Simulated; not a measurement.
# Cost against accuracy in the optics of BiP (model structure), part 2 of 2

How far do the settings move the optical read-outs of BiP (model structure)? The structure is a model built here, which may or may not match a known phase.

DFT, PBE, plane-wave PAW, default files, scalar-relativistic, independent-particle optical response without local fields.

So far. Step 5 (Uniaxial strain, x +6.0 %): The static polarisability goes from 5.73 to 6.14 Å, the least direct gap goes from 1.45 to 1.06 eV, the onset goes from 1.45 to 1.18 eV and the strongest peak goes from 3.47 to 3.37 eV, at 2.1 times the base run's time. Step 7 (Coarser mesh, 9×9×1): The static polarisability stays at 5.73 Å, the least direct gap stays at 1.45 eV, the onset stays at 1.45 eV and the strongest peak stays at 3.47 eV, in 59 % of the base run's time.

### 8. Functional LDA

Another local or semilocal functional on the same cell shows how much of the result is the choice of functional.

This step: DFT, LDA, plane-wave PAW, default files, scalar-relativistic, independent-particle optical response without local fields.

input.yaml

```yaml
crystal:
  lattice:
    - [3.8822823017, -2.7e-09, 0.0]
    - [1.9411411532, 3.3621550966, 0.0]
    - [0.0, 0.0, 26.5075788741]
  atoms:
    - { symbol: Bi, position: [0.6666666667, 0.6666666667, 0.3525086418] }
    - { symbol: P, position: [0.0, 0.0, 0.2968766262] }
  periodic: [true, true, false]
kpoints:
  mp_grid: { grid: [8, 8, 1] }
scf:
  occupations: { method: fixed }
hamiltonian:
  xc: lda
  pseudopotentials: { kind: paw }
output:
  optics:
    e_range: [0, 10]
    de: 0.05
    sigma: 0.15
    nscf_kmesh: { grid: [15, 15, 1] }
    bands: { spectra_wanted_up_to: 10 }
```

The run is started by

```
$ dft run input.yaml --threads 4 --pin off --max-ram 8192MiB --backend cpu --events-out ev --progress --plain --runs-dir out
```

Run time: 14 s. Hardware: 4 threads of Intel Xeon 6975P-C (Granite Rapids), shared host; peak memory 1.2 GiB.

Numbers from this step:

* static polarisability along x: 6.124 Å
* onset (0.5 % absorbance, or the direct gap if higher): 1.333 eV
* strongest absorbance peak: 3.408 eV
* peak absorbance: 18.83 %
* least direct gap on the mesh: 1.333 eV
* spectra valid up to: 14.73 eV
* program's estimate of the k-sum error in Im epsilon: 0.05 %
* electrons in the f-sum: 11.70

The absorbance of the free sheet has structure finer than the step of the table below, so its rows give means over 0.25 eV, whole bins alone (the curve runs from 0 to 10 eV). Peaks (eV: height): base run 2.600: 17.9, 3.450: 18.4, 7.250: 5.44; functional LDA 2.550: 18.2, 3.400: 18.8, 7.300: 5.43.

The runs together. The absorbance of the free sheet by photon energy; means over each step:

```
photon energy (eV)  base run (%)  functional LDA (%)
              0.75             0                   0
              1.00        5.0e-4              0.0125
              1.25         0.177               0.725
              1.50          1.80                2.49
              1.75          3.06                3.69
              2.00          5.79                6.75
              2.25          8.48                9.82
              2.50          15.1                16.9
              2.75          15.4                14.3
              3.00          12.6                12.5
              3.25          14.8                16.2
              3.50          17.7                17.5
              3.75          14.3                13.7
              4.00          13.4                13.2
              4.25          14.4                13.9
              4.50          11.8                11.4
              4.75          12.1                12.0
              5.00          11.3                10.4
              5.25          8.57                7.79
              5.50          6.66                6.31
              5.75          4.24                3.60
              6.00          2.95                2.93
              6.25          3.60                3.48
              6.50          3.12                3.11
              6.75          2.74                2.95
              7.00          3.81                3.93
              7.25          5.25                5.18
              7.50          4.35                4.45
              7.75          3.72                3.47
              8.00          3.79                3.51
              8.25          3.61                3.48
              8.50          2.78                2.69
              8.75          2.94                2.76
              9.00          3.01                3.08
              9.25          3.95                3.90
              9.50          4.30                4.15
              9.75          3.38                3.33
```

The static polarisability goes from 5.73 to 6.12 Å, the least direct gap goes from 1.45 to 1.33 eV, the onset goes from 1.45 to 1.33 eV and the strongest peak goes from 3.47 to 3.41 eV, at about the same cost.

### 9. Runs side by side

Missteps, static runs and runs along another axis are left out of this table.

Times are for 4 threads of Intel Xeon 6975P-C (Granite Rapids), shared host. The runs compared:

```
no.                        run  least direct gap on the mesh (eV)  static polarisability along x (Å)  onset (0.5 % absorbance, or the direct gap if higher) (eV)  strongest absorbance peak (eV)   time  memory (GiB)
  1                   spectrum                              1.448                              5.733                                                       1.448                           3.470   14 s           1.2
  2          functional PBEsol                              1.403                              5.926                                                       1.403                           3.436   14 s           1.2
  3  uniaxial strain, x +6.0 %                              1.059                              6.137                                                       1.185                           3.369   30 s           1.3
  4        coarser mesh, 9×9×1                              1.448                              5.733                                                       1.448                           3.470  8.3 s           1.0
  5             functional LDA                              1.333                              6.124                                                       1.333                           3.408   14 s           1.2
```

### 10. What came out

```json
{
  "static polarisability along x": "5.73 Å",
  "onset (0.5 % absorbance, or the direct gap if higher)": "1.45 eV",
  "strongest absorbance peak": "3.47 eV",
  "peak absorbance": "18.4 %"
}
```

What this shows: The static polarisability, missteps apart, moves most in “uniaxial strain, x +6.0 %” (+7 %), “functional LDA” (+7 %) and “functional PBEsol” (+3 %). It changes by under 1 % in “coarser mesh, 9×9×1”. Lines 0.15 eV wide carry a tail of absorption under the direct gap, past the threshold already at 1.35 eV. Across the runs of step 9 the least direct gap on the mesh runs from 1.06 eV (uniaxial strain, x +6.0 %) to 1.45 eV (spectrum), while the wall time spans a factor of 3.6. Excitons and phonon-assisted transitions are missing, and so are local fields; PBE gaps are as a rule too small, which pulls the onset down and the polarisability up, while the missing spin-orbit coupling works the other way with such heavy atoms. In the base run ε includes the program's bounded estimate of what the bands above those summed add. Spin-orbit coupling is left out although heavy atoms are present. In the base run the cell is 26.5 Å high, and the in-plane polarisability is (ε − 1) times that height over 4π; a run in another cell uses its own height.

[Logs are printed without paths, hosts, clocks, repeated set-up lines and the standing remarks that a program may print on its own settings, such as how far it seeks lower states.]

[Hosts, paths, dates, database ids (printed as entryN), source tags and the programs' standing remarks are cut or masked in the printed files.]
